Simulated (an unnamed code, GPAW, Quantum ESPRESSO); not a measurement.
# Angle-resolved view of bilayer P, part 3 of 9

Wanted: the bands by layer, the work function or ionisation potential, and valence spectra of bilayer P.

unnamed code, Quantum ESPRESSO 7.5 and GPAW 26.7.0; DFT, LDA, plane-wave PAW, default files, scalar-relativistic (the session's first sound run).

So far, work function, upper face (eV): step 3 (relaxing the atoms) 4.73.

**4. Layer-resolved bands, DOS and potential (continued)**

From the Fermi level. Table of planar mean, electrostatic potential by z:

z (Å), planar mean, electrostatic potential (eV) and a bar from the least value:
```
      0.0        4.6 ##############################
      0.5        4.6 ##############################
      1.0        4.6 ##############################
      1.5        4.6 ##############################
      2.0        4.6 ##############################
      2.5        4.6 ##############################
      3.0        4.6 ##############################
      3.5        4.6 ##############################
      4.0        4.6 ##############################
      4.5        4.6 ##############################
      5.0        4.6 ##############################
      5.5        4.5 ##############################
      6.0        4.2 #############################
      6.5        3.0 ############################
      7.0       -2.2 ####################
      7.5      -14.0 ###
      8.0      -14.1 ###
      8.5       -3.1 ###################
      9.0       -2.1 ####################
      9.5      -12.6 #####
     10.0      -15.4 #
     10.5       -4.3 #################
     11.0        1.9 ##########################
     11.5        1.2 #########################
     12.0       -7.5 #############
     12.5      -16.2 
     13.0       -9.7 #########
     13.5       -1.2 ######################
     14.0       -5.7 ###############
     14.5      -15.7 #
     15.0      -11.4 #######
     15.5        0.0 #######################
     16.0        3.5 ############################
     16.5        4.3 ##############################
     17.0        4.5 ##############################
     17.5        4.6 ##############################
     18.0        4.6 ##############################
     18.5        4.6 ##############################
     19.0        4.6 ##############################
     19.5        4.6 ##############################
     20.0        4.6 ##############################
     20.5        4.6 ##############################
     21.0        4.6 ##############################
     21.5        4.6 ##############################
     22.0        4.6 ##############################
```

The intensity has structure finer than the step of the table below, so its rows give means over 1 eV, whole bins alone (the curve runs from -17.8 to 1.38 eV). Peaks (eV: height): P K-beta -10.0: 30.5, -5.7: 91.0, -3.9: 100.0; P K-beta, E along x -3.8: 113; P K-beta, E along y -10.3: 35.4, -5.9: 102, -4.1: 98.3; P K-beta, E along z -1.8: 140; P L2,3 -13.0: 99.6, -9.9: 91.2, -1.7: 32.5.

Shapes are the site's partial DOS without matrix elements, which overweights lines from ligand s bands. Table of intensity by emission energy less the core level's binding energy, zero at the Fermi level; means over each step; values in % of the unpolarised maximum:

```
emission energy less the core level's binding energy (eV)  P K-beta  P K-beta, E along x  P K-beta, E along y  P K-beta, E along z  P L2,3
                                                      -17      1.19                 1.20                 1.13                 1.23   0.388
                                                      -16      4.38                 4.34                 3.64                 5.17    23.5
                                                      -15      10.8                 11.7                 10.6                 10.2    54.6
                                                      -14      15.1                 17.0                 16.5                 11.8    66.3
                                                      -13      17.6                 16.6                 22.3                 14.1    88.3
                                                      -12      11.4                 8.73                 16.6                 8.80    35.1
                                                      -11      15.2                 11.7                 22.8                 11.1    31.0
                                                      -10      28.6                 29.4                 29.6                 26.8    82.5
                                                       -9      22.1                 23.8                 20.9                 21.6    41.6
                                                       -8      20.6                 21.6                 17.6                 22.5    20.4
                                                       -7      46.7                 45.1                 50.4                 44.6    17.9
                                                       -6      83.9                 82.8                 96.5                 72.5    18.4
                                                       -5      81.6                 83.9                 85.5                 75.5    25.8
                                                       -4      95.8                  107                 92.8                 88.0    23.9
                                                       -3      87.0                 93.8                 69.9                 97.4    20.2
                                                       -2      84.5                 84.2                 38.0                  131    29.7
                                                       -1      44.6                 46.0                 13.6                 74.1    12.6
                                                        0      11.4                 10.4                 4.66                 18.0    1.23
```

Table of broadened DOS, unweighted empty DOS by E, zero at the Fermi level; read off at these points:

E (eV), broadened DOS, unweighted empty DOS (states/eV/cell) and a bar:
```
    -0.93       0.00 
    -0.82       0.00 
    -0.72       0.00 
    -0.62       0.00 
    -0.53       0.01 
    -0.42       0.02 
    -0.33       0.06 
    -0.23       0.12 #
    -0.12       0.24 #
    -0.03       0.41 ##
     0.07       0.66 ####
     0.17       1.02 ######
     0.28       1.48 ########
     0.38       2.02 ###########
     0.47       2.54 ##############
     0.57       3.00 #################
     0.68       3.41 ###################
     0.78       3.77 #####################
     0.88       4.09 #######################
     0.97       4.30 ########################
     1.07       4.36 #########################
     1.18       4.31 ########################
     1.27       4.22 ########################
     1.38       4.23 ########################
     1.48       4.42 #########################
     1.57       4.80 ###########################
     1.68       5.30 ##############################
```

Recipe: projected DOS times atomic cross section and asymmetry factor (unpolarised light, 54.7° from the beam), occupied states only, Fermi edge at 300 K, a Lorentzian width of 0.05 eV growing by 0 eV per eV of binding energy, and a resolution of 0.1 eV. Each atom is damped by exp[−depth/(λ cos θ)], θ = 30° from the normal, λ from the universal curve. Curves are cut 10 eV under the photon energy, above any shell that the free atom's threshold puts out of reach, or at the lower edge of the window: 11.2 eV at 21.2 eV, 17.9 eV at 150 eV, 17.9 eV at 600 eV, 17.9 eV at 1486.7 eV and 17.9 eV at 9251.7 eV. Matrix elements of the solid and inelastic losses aren't modelled, nor non-dipole terms, which matter above 3 keV.

How the area divides among the shells (%):

```
shell  21.2 eV  150 eV  600 eV  1486.7 eV  9251.7 eV
 P 3s      5.1    33.6    51.9       69.7       92.5
 P 3p     94.9    66.4    48.1       30.3        7.5
```

Regions along c: top from 12.8 to 18.6 Å, middle from 9.4 to 12.8 Å. The top region's edge passes close to a layer, so the weights are only a guide.

States with weight above 0.08 nearest the zero at X of the zone, within the window kept, -7.7 to 2.6 eV (levels that the program groups as degenerate share a row):

```
E (eV)  weight, total  weight, top  weight, middle
 -4.61           2.00         0.64            0.75
 -3.39           2.00         0.47            1.14
 -3.31           2.00         0.84            0.34
 -2.95           2.00         0.70            0.62
 -1.75           2.00         0.79            0.46
 -1.36           2.00         0.65            0.77
  1.19           2.00         0.42            1.21
  1.35           2.00         0.80            0.43
  2.38           2.00         0.53            1.01
```

States with weight above 0.08 nearest the zero at Γ of the zone, within the window kept, -7.7 to 2.6 eV (levels that the program groups as degenerate share a row):

```
E (eV)  weight, total  weight, top  weight, middle
 -2.34           1.00         0.29            0.45
 -2.23           1.00         0.27            0.47
 -1.29           1.00         0.35            0.32
  0.07           1.00         0.29            0.42
  0.33           1.00         0.35            0.33
  0.40           1.00         0.28            0.47
  0.87           1.00         0.39            0.24
  0.88           1.00         0.32            0.38
  1.78           1.00         0.37            0.27
  2.05           1.00         0.28            0.47
```

States with weight above 0.08 nearest the zero at Y of the zone, within the window kept, -7.7 to 2.6 eV (levels that the program groups as degenerate share a row):

```
E (eV)  weight, total  weight, top  weight, middle
 -5.60           2.00         0.76            0.52
 -5.45           2.00         0.65            0.77
 -3.46           2.00         0.48            1.11
 -3.44           2.00         0.70            0.62
 -2.90           2.00         0.86            0.31
 -2.59           2.00         0.56            0.91
  0.56           2.00         0.77            0.48
  0.69           2.00         0.57            0.94
  0.96           2.00         0.47            1.11
  1.30           2.00         0.79            0.43
```

States with weight above 0.08 nearest the zero at S of the zone, within the window kept, -7.7 to 2.6 eV (levels that the program groups as degenerate share a row):

```
E (eV)  weight, total  weight, top  weight, middle
 -6.12           4.00         1.17            1.75
 -5.31           4.00         1.41            1.26
 -2.09           4.00         1.26            1.53
  1.93           4.00         1.40            1.27
```

The largest force component on a free atom is 0.131 eV/Å. The relaxation held a dispersion term that this run leaves out, so the two needn't agree; the term doesn't enter the levels. The work function differs by 0.13 eV from that of the relaxation's coarser mesh, a measure of the mesh error. At the Fermi level the DOS is 0.92 states/eV a cell, and on the broadened curves P 3p holds 84 % of the total there.

The run (unnamed code, SCF, states at listed k-points, fields at the nuclei and DOS, LDA, P, 8 atoms, k-mesh 6×8×1, cutoff 420 eV) took 7.1 s on 4 threads of Intel Xeon 6975P-C (Granite Rapids), shared host.

(Continued in part 4 of 9.)

[Logs are printed without paths, hosts, clocks, repeated set-up lines and the standing remarks that a program may print on its own settings, such as how far it seeks lower states.]

[Hosts, paths, dates, database ids (printed as entryN), source tags and the programs' standing remarks are cut or masked in the printed files.]

[Maps of the electrostatic potential energy from the unnamed code leave out the sawtooth potential of an applied field or a dipole correction, so their vacuum need not be flat; work functions include it.]
